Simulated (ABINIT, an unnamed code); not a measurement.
**LiCl (P6_3mc): one start, several treatments of the self-energy**

Aim: compare treatments of exchange, screening and correlation for the gap of LiCl (P6_3mc).

Method: LDA and many-body steps on it, plane waves, in ABINIT 10.8.3.

### Step 1. The starting structure

Symmetry: P6_3mc, No. 186, hexagonal system. Conventional cell: a = 3.925 Å, b = 3.925 Å, c = 6.357 Å, α = 90.00°, β = 90.00°, γ = 120.00°. Nearest to Li lie 4 Cl at 2.40 Å. Cl has 4 Li at 2.40 Å nearest. Farther neighbours and most contacts between anions are not listed.

Coordinates:

```cif
data_structure
_symmetry_space_group_name_H-M 'P 1'
_symmetry_Int_Tables_number 1
_cell_length_a 3.9249
_cell_length_b 3.9249
_cell_length_c 6.3572
_cell_angle_alpha 90.000
_cell_angle_beta 90.000
_cell_angle_gamma 120.000
_cell_volume 84.81
loop_
_atom_site_label
_atom_site_type_symbol
_atom_site_fract_x
_atom_site_fract_y
_atom_site_fract_z
_atom_site_occupancy
Li1 Li 0.66667 0.33333 0.87602 1
Li2 Li 0.33333 0.66667 0.37602 1
Cl3 Cl 0.66667 0.33333 0.49898 1
Cl4 Cl 0.33333 0.66667 0.99898 1
```

The cell and positions are those that the Materials Project relaxed with its own functionals (PBE, PBE+U or r2SCAN), kept fixed. This is not the form that LiCl usually takes at ambient conditions.

### Step 2. Empty states on the mesh, 3×3×2 mesh, 222 bands

This step: ABINIT 10.8.3; DFT, LDA, plane waves, norm-conserving pseudopotentials.

The sums over transitions need many empty states on a uniform mesh; this step solves for them.

The input, run.abi:

```
acell 3*1.0 Angstrom
rprim 
  3.924882208329 0.000000000018 0.000000000000
  -1.962441104180 3.399047699266 0.000000000000
  0.000000000000 0.000000000000 6.357161000000
ntypat 2
znucl 3 17
natom 4
typat 1 1 2 2
xred 
  0.666666666667 0.333333333333 0.876017000000
  0.333333333333 0.666666666667 0.376017000000
  0.666666666667 0.333333333333 0.498984000000
  0.333333333333 0.666666666667 0.998984000000
pp_dirpath "pseudos"
pseudos "Li.upf, Cl.upf"
ecut 33
ngkpt 3 3 2
nshiftk 1
shiftk 0 0 0
kptopt 1
chksymbreak 0
iscf -2
irdden 1
istwfk *1
nband 222
nbdbuf 20
tolwfr 1e-09
nstep 60
prtvol 0
indata_prefix "in"
outdata_prefix "out"
tmpdata_prefix "tmp"
```

Launch:

```console
OMP_NUM_THREADS=1 mpirun -n 4 abinit run.abi > log
```

Numbers of over 12 decimals in the logs are rounded to 6 here.

Output:

```text
.Version 10.8.3 of ABINIT. v10.8.2 released Aug 2026.

 Symmetries : space group P6_3 m c (#186); Bravais hP (primitive hexag.)
[... echo of the input left out ...]
== DATASET  1 ==================================================================
-   mpi_nproc: 4, omp_nthreads: 1 (-1 if OMP is not activated)

--- !DatasetInfo
iteration_state: {dtset: 1, }
dimensions: {natom: 4, nkpt: 6, mband: 222, nsppol: 1, nspinor: 1, nspden: 1, mpw: 5228, }
cutoff_energies: {ecut:  33.0, pawecutdg:  -1.0, }
[...]
3.44101    3.44101    3.45866    3.46131    3.51500    3.51815    3.51815    3.54670
   3.54670    3.57537    3.60798    3.60799    3.61495    3.63931    3.63933    3.64250
   3.64885    3.64907    3.65388    3.65493    3.67635    3.69790
 prteigrs : prtvol=0 or 1, do not print more k-points.

== END DATASET(S) ==============================================================
================================================================================

 -outvars: echo values of variables after computation  --------
            nband         222
             nkpt           6
          spgroup         186
 [... the other variables as echoed above ...]

 Calculation completed.
```

Elapsed: 95 s, on 4 MPI ranks of Arm Neoverse V1, shared host; peak memory 0.48 GiB; 6.3 min of CPU time.

Numbers from this step:

* gap: 5.518 eV
* k of the valence top: 0, 0, 0
* k of the conduction bottom: 0, 0, 0
* least direct gap: 5.518 eV
* k points computed: 6
* lowest point of the top converged band, above the valence top: 94.7324 eV

On this mesh the gap is 5.518 eV.

The density comes from a self-consistent run that is not shown.

### Step 3. Screening, 3×3×2 mesh, 88 bands, screening to 114.3 eV

The RPA dielectric matrix is built and inverted for each q.

This step: RPA screening on LDA, plane waves, norm-conserving pseudopotentials.

run.abi: that of step 2 with these lines changed.

```diff
@@ -22,10 +22,11 @@
 chksymbreak 0
-iscf -2
-irdden 1
 istwfk *1
-nband 222
-nbdbuf 20
-tolwfr 1e-09
-nstep 60
-prtvol 0
+occopt 1
+irdwfk 1
+optdriver 3
+nband 88
+ecuteps 4.2
+inclvkb 2
+awtr 1
+symchi 1
 indata_prefix "in"
```

Output:

```text
.Version 10.8.3 of ABINIT. v10.8.2 released Aug 2026.

 Symmetries : space group P6_3 m c (#186); Bravais hP (primitive hexag.)
[... echo of the input left out ...]
== DATASET  1 ==================================================================
-   mpi_nproc: 4, omp_nthreads: 1 (-1 if OMP is not activated)

--- !DatasetInfo
iteration_state: {dtset: 1, }
dimensions: {natom: 4, nkpt: 6, mband: 88, nsppol: 1, nspinor: 1, nspden: 1, mpw: 5228, }
cutoff_energies: {ecut:  33.0, pawecutdg:  -1.0, }
electrons: {nelect:   2.00000000E+01, charge:   0.00000000E+00, occopt:   1.00000000E+00, tsmear:   1.00000000E-02, }

 SCREENING: Calculation of the susceptibility and dielectric matrices

 Based on a program developped by R.W. Godby, V. Olevano, G. Onida, and L. Reining.
 Incorporated in ABINIT by V. Olevano, G.-M. Rignanese, and M. Torrent.
.Using double precision arithmetic ; gwpc =  8

[... cell and pseudopotentials left out ...]
--------------------------------------------------------------------------------

 ==== K-mesh for the wavefunctions ====
 Number of points in the irreducible wedge :     6
[... list of points left out ...]
 Together with 12 symmetry operations and time-reversal symmetry
 yields    18 points in the full Brillouin Zone.

 ==== Q-mesh for the screening function ====
 Number of points in the irreducible wedge :     6
[... list of points left out ...]
 Together with 12 symmetry operations and time-reversal symmetry
 yields    18 points in the full Brillouin Zone.

 setmesh: FFT mesh size selected  =    30x   30x   48
          total number of points  =        43200

 vcoul_init : cutoff-mode = AUXILIARY_FUNCTION
 q-points for optical limit:   1
     1)      0.000010    0.000020    0.000030

- screening: taking advantage of time-reversal symmetry
- Maximum band index for partially occupied states nbvw = 10
- Remaining bands to be divided among processors   nbcw = 78
- Number of bands treated by each node ~19

 Number of electrons calculated from density =   20.0000; Expected =   20.0000
 average of density, n =  0.034945
 r_s =    1.8975
 omega_plasma =   18.0322 [eV]

 calculating chi0 at frequencies [eV] :
  1    0.000000E+00    0.000000E+00
  2    0.000000E+00    1.803220E+01

--------------------------------------------------------------------------------
  q-point number  1        q = ( 0.000000, 0.000000, 0.000000) [r.l.u.]
--------------------------------------------------------------------------------
[... chi0 elements left out ...]
 For q-point:  0.000010 0.000020 0.000030
  dielectric constant =   2.4419
  dielectric constant without local fields =   2.8921

  Average fulfillment of the sum rule on Im[epsilon] for q-point    1 :     64.54  [%]
[... wings left out ...]
  q-point number  2        q = ( 0.333333, 0.000000, 0.000000) [r.l.u.]
--------------------------------------------------------------------------------
[... chi0 elements left out ...]
  Average fulfillment of the sum rule on Im[epsilon] for q-point    2 :     69.16  [%]

 [... 4 further q-points ...]
```

Run time: 12 s. Hardware: 4 MPI ranks; peak memory 0.96 GiB.

Numbers from this step:

```
ε∞ with local fields, on this mesh, along the program's q direction : 2.442
the same without local fields                                       : 2.892
plasma frequency                                                    : 18.03 eV
plane waves in the screening matrix                                 : 245
```

Local fields lower ε∞ by 16 %. On a Γ-centred mesh this coarse the value itself is usually too large, while a short band sum pulls it down.

### Step 4. G0W0, Godby-Needs plasmon pole

The self-energy is evaluated for the states that the input lists, and the levels follow from it, in one-shot runs by the linearised quasiparticle equation.

This step: G0W0 on LDA, plane waves, norm-conserving pseudopotentials.

run.abi: that of step 3 with these lines changed.

```diff
@@ -25,8 +25,15 @@
 irdwfk 1
-optdriver 3
+optdriver 4
 nband 88
+gwcalctyp 0
+ecutsigx 33
+symsigma 1
+nkptgw 1
+kptgw 
+  0.0000000000 0.0000000000 0.0000000000
+bdgw 
+  8 12
 ecuteps 4.2
-inclvkb 2
-awtr 1
-symchi 1
+irdscr 1
+ppmodel 1
 indata_prefix "in"
```

Output:

```text
.Version 10.8.3 of ABINIT. v10.8.2 released Aug 2026.

 Symmetries : space group P6_3 m c (#186); Bravais hP (primitive hexag.)
[... echo of the input left out ...]
== DATASET  1 ==================================================================
-   mpi_nproc: 4, omp_nthreads: 1 (-1 if OMP is not activated)

--- !DatasetInfo
iteration_state: {dtset: 1, }
dimensions: {natom: 4, nkpt: 6, mband: 88, nsppol: 1, nspinor: 1, nspden: 1, mpw: 5228, }
cutoff_energies: {ecut:  33.0, pawecutdg:  -1.0, }
electrons: {nelect:   2.00000000E+01, charge:   0.00000000E+00, occopt:   1.00000000E+00, tsmear:   1.00000000E-02, }

 SIGMA: Calculation of the GW corrections

 Based on a program developped by R.W. Godby, V. Olevano, G. Onida, and L. Reining.
 Incorporated in ABINIT by V. Olevano, G.-M. Rignanese, and M. Torrent.
.Using double precision arithmetic ; gwpc =  8

[... cell and pseudopotentials left out ...]
--------------------------------------------------------------------------------

 ==== K-mesh for the wavefunctions ====
 Number of points in the irreducible wedge :     6
[... list of points left out ...]
 Together with 12 symmetry operations and time-reversal symmetry
 yields    18 points in the full Brillouin Zone.

 ==== Q-mesh for screening function ====
 Number of points in the irreducible wedge :     6
[... list of points left out ...]
 Together with 12 symmetry operations and time-reversal symmetry
 yields    18 points in the full Brillouin Zone.

 vcoul_init : cutoff-mode = AUXILIARY_FUNCTION
 q-points for optical limit:   1
     1)      0.000010    0.000020    0.000030
 setmesh: FFT mesh size selected  =    36x   36x   64
          total number of points  =        82944

 Number of electrons calculated from density =   20.0000; Expected =   20.0000
 average of density, n =  0.034945
 r_s =    1.8975
 omega_plasma =   18.0322 [eV]

 === KS Band Gaps ===
  >>>> For spin  1
   Minimum direct gap =   5.5178 [eV], located at k-point      :   0.0000  0.0000  0.0000
   Fundamental gap    =   5.5178 [eV], Top of valence bands at :   0.0000  0.0000  0.0000
                                       Bottom of conduction at :   0.0000  0.0000  0.0000
 SIGMA fundamental parameters:
 PLASMON POLE MODEL  1
 number of plane-waves for SigmaX                 5203
 number of plane-waves for SigmaC and W            245
 number of plane-waves for wavefunctions          5203
 number of bands                                    88
 number of independent spin polarizations            1
 number of spinorial components                      1
 number of k-points in IBZ                           6
 number of q-points in IBZ                           6
 number of symmetry operations                      12
 number of k-points in BZ                           18
 number of q-points in BZ                           18
 number of frequencies for dSigma/dE                 9
 frequency step for dSigma/dE [eV]                0.25
 number of omega for Sigma on real axis              0
 max omega for Sigma on real axis  [eV]           0.00
 zcut for avoiding poles [eV]                     0.10

 EPSILON^-1 parameters (SCR file):
 dimension of the eps^-1 matrix on file            245
 dimension of the eps^-1 matrix used               245
 number of plane-waves for wavefunctions          5203
 number of bands                                    88
 number of q-points in IBZ                           6
 number of frequencies                               2
 number of real frequencies                          1
 number of imag frequencies                          1

 matrix elements of self-energy operator (all in [eV])

 Perturbative Calculation

--- !SelfEnergy_ee
iteration_state: {dtset: 1, }
kpoint     : [   0.000,    0.000,    0.000, ]
spin       : 1
KS_gap     :    5.518
QP_gap     :    8.517
Delta_QP_KS:    3.000
data: !SigmaeeData |
     Band     E0 <VxcDFT>   SigX SigC(E0)      Z dSigC/dE  Sig(E)    E-E0       E
        8  -1.808 -14.293 -18.667   2.244   0.808  -0.237 -16.014  -1.721  -3.530
        9  -1.808 -14.293 -18.667   2.244   0.808  -0.237 -16.014  -1.721  -3.530
       10  -1.790 -14.304 -18.616   2.224   0.808  -0.237 -15.992  -1.687  -3.477
       11   3.728  -7.876  -3.504  -2.845   0.859  -0.164  -6.564   1.312   5.040
       12   6.014  -8.461  -3.676  -2.927   0.856  -0.168  -6.871   1.591   7.605

== END DATASET(S) ==============================================================
================================================================================

 -outvars: echo values of variables after computation  --------
           etotal      0.0000000000E+00
            nband          88
             nkpt           6
          spgroup         186
 [... the other variables as echoed above ...]

 Calculation completed.
```

Elapsed: 4.3 s, on 4 MPI ranks; peak memory 0.68 GiB.

This step gave:

| Item | Value |
| --- | --- |
| G0W0 gap on the points computed | 8.517 eV |
| starting gap on the mesh | 5.518 eV |
| k of the valence top | 0, 0, 0 |
| k of the conduction bottom | 0, 0, 0 |
| Z at the valence top | 0.808 |
| Z at the conduction bottom | 0.859 |
| least direct G0W0 gap on the computed points | 8.517 eV |

The gap on the mesh goes from 5.52 eV to 8.52 eV, a correction of +3.00 eV.

### Step 5. G0W0, Hybertsen-Louie plasmon pole

run.abi: that of step 4 with these lines changed.

```diff
@@ -37,3 +37,3 @@
 irdscr 1
-ppmodel 1
+ppmodel 2
 indata_prefix "in"
```

Output:

```text
.Version 10.8.3 of ABINIT. v10.8.2 released Aug 2026.

 Symmetries : space group P6_3 m c (#186); Bravais hP (primitive hexag.)
[... echo of the input left out ...]
== DATASET  1 ==================================================================
-   mpi_nproc: 4, omp_nthreads: 1 (-1 if OMP is not activated)

--- !DatasetInfo
iteration_state: {dtset: 1, }
dimensions: {natom: 4, nkpt: 6, mband: 88, nsppol: 1, nspinor: 1, nspden: 1, mpw: 5228, }
cutoff_energies: {ecut:  33.0, pawecutdg:  -1.0, }
electrons: {nelect:   2.00000000E+01, charge:   0.00000000E+00, occopt:   1.00000000E+00, tsmear:   1.00000000E-02, }

 SIGMA: Calculation of the GW corrections

 Based on a program developped by R.W. Godby, V. Olevano, G. Onida, and L. Reining.
 Incorporated in ABINIT by V. Olevano, G.-M. Rignanese, and M. Torrent.
.Using double precision arithmetic ; gwpc =  8

[... cell and pseudopotentials left out ...]
--------------------------------------------------------------------------------

 ==== K-mesh for the wavefunctions ====
 Number of points in the irreducible wedge :     6
[... list of points left out ...]
 Together with 12 symmetry operations and time-reversal symmetry
 yields    18 points in the full Brillouin Zone.

 ==== Q-mesh for screening function ====
 Number of points in the irreducible wedge :     6
[... list of points left out ...]
 Together with 12 symmetry operations and time-reversal symmetry
 yields    18 points in the full Brillouin Zone.

 vcoul_init : cutoff-mode = AUXILIARY_FUNCTION
 q-points for optical limit:   1
     1)      0.000010    0.000020    0.000030
 setmesh: FFT mesh size selected  =    36x   36x   64
          total number of points  =        82944

 Number of electrons calculated from density =   20.0000; Expected =   20.0000
[...]
number of q-points in IBZ                           6
 number of symmetry operations                      12
 number of k-points in BZ                           18
 number of q-points in BZ                           18
 number of frequencies for dSigma/dE                 9
 frequency step for dSigma/dE [eV]                0.25
 number of omega for Sigma on real axis              0
 max omega for Sigma on real axis  [eV]           0.00
 zcut for avoiding poles [eV]                     0.10

 EPSILON^-1 parameters (SCR file):
 dimension of the eps^-1 matrix on file            245
 dimension of the eps^-1 matrix used               245
 number of plane-waves for wavefunctions          5203
 number of bands                                    88
 number of q-points in IBZ                           6
 number of frequencies                               2
 number of real frequencies                          1
 number of imag frequencies                          1

 matrix elements of self-energy operator (all in [eV])

 Perturbative Calculation

--- !SelfEnergy_ee
iteration_state: {dtset: 1, }
kpoint     : [   0.000,    0.000,    0.000, ]
spin       : 1
KS_gap     :    5.518
QP_gap     :    8.709
Delta_QP_KS:    3.191
data: !SigmaeeData |
     Band     E0 <VxcDFT>   SigX SigC(E0)      Z dSigC/dE  Sig(E)    E-E0       E
        8  -1.808 -14.293 -18.667   1.977   0.848  -0.179 -16.326  -2.033  -3.841
        9  -1.808 -14.293 -18.667   1.977   0.848  -0.179 -16.326  -2.033  -3.841
       10  -1.790 -14.304 -18.616   1.977   0.848  -0.179 -16.284  -1.980  -3.770
       11   3.728  -7.876  -3.504  -3.008   0.888  -0.126  -6.665   1.211   4.939
       12   6.014  -8.461  -3.676  -3.081   0.886  -0.129  -6.951   1.511   7.524

== END DATASET(S) ==============================================================
================================================================================

 -outvars: echo values of variables after computation  --------
           etotal      0.0000000000E+00
            nband          88
             nkpt           6
          spgroup         186
 [... the other variables as echoed above ...]

 Calculation completed.
```

Elapsed: 4.2 s, on 4 MPI ranks; peak memory 0.66 GiB; 17 s of CPU time.

Numbers from this step:

```yaml
g0w0_gap_on_the_points_computed: 8.709 eV
starting_gap_on_the_mesh: 5.518 eV
k_of_the_valence_top: 0, 0, 0
k_of_the_conduction_bottom: 0, 0, 0
z_at_the_valence_top: 0.848
z_at_the_conduction_bottom: 0.888
least_direct_g0w0_gap_on_the_computed_points: 8.709 eV
```

Against G0W0 in ABINIT (3×3×2 mesh, 88 bands, screening to 114.3 eV, Godby-Needs plasmon pole), the gap moves by +0.192 eV.

### Step 6. G0W0, Engel-Farid plasmon pole

run.abi: that of step 5 with these lines changed.

```diff
@@ -37,3 +37,3 @@
 irdscr 1
-ppmodel 2
+ppmodel 4
 indata_prefix "in"
```

Output:

```text
.Version 10.8.3 of ABINIT. v10.8.2 released Aug 2026.

 Symmetries : space group P6_3 m c (#186); Bravais hP (primitive hexag.)
[... echo of the input left out ...]
== DATASET  1 ==================================================================
-   mpi_nproc: 4, omp_nthreads: 1 (-1 if OMP is not activated)

--- !DatasetInfo
iteration_state: {dtset: 1, }
dimensions: {natom: 4, nkpt: 6, mband: 88, nsppol: 1, nspinor: 1, nspden: 1, mpw: 5228, }
cutoff_energies: {ecut:  33.0, pawecutdg:  -1.0, }
[...]
10  -1.790 -14.304 -18.616   2.040   0.823  -0.215 -16.173  -1.869  -3.659
       11   3.728  -7.876  -3.504  -2.959   0.871  -0.148  -6.646   1.230   4.958
       12   6.014  -8.461  -3.676  -3.019   0.868  -0.152  -6.928   1.533   7.547

== END DATASET(S) ==============================================================
================================================================================

 -outvars: echo values of variables after computation  --------
           etotal      0.0000000000E+00
            nband          88
             nkpt           6
          spgroup         186
 [... the other variables as echoed above ...]

 Calculation completed.
```

Elapsed: 3.4 s, on 4 MPI ranks; peak memory 0.73 GiB; 13 s of CPU time.

Numbers from this step:

```yaml
g0w0_gap_on_the_points_computed: 8.617 eV
starting_gap_on_the_mesh: 5.518 eV
k_of_the_valence_top: 0, 0, 0
k_of_the_conduction_bottom: 0, 0, 0
least_direct_g0w0_gap_on_the_computed_points: 8.617 eV
```

Against G0W0 in ABINIT (3×3×2 mesh, 88 bands, screening to 114.3 eV, Godby-Needs plasmon pole), the gap moves by +0.100 eV.

[end of part 1 of 2]

[Paths, hosts, dates, memory and timing lines, banners, echoed tables and standing remarks are left out of the program output.]

[Logs are printed without paths, hosts, clocks, repeated set-up lines and the standing remarks that a program may print on its own settings, such as how far it seeks lower states.]

[Runs of the session that timed out or met a known fault of the program may be left out.]

[Hosts, paths, dates, database ids (printed as entryN), source tags and the programs' standing remarks are cut or masked in the printed files.]

[G0W0 gaps are taken among the corrected bands and points alone; a level outside them can change the order at an edge.]

[Where the unnamed code stands beside ABINIT at settings called matched, ABINIT's density can come from a denser mesh and the files from another edition; pairs whose starting gaps differed by over 0.03 eV were left out, so agreement reads better than it is.]
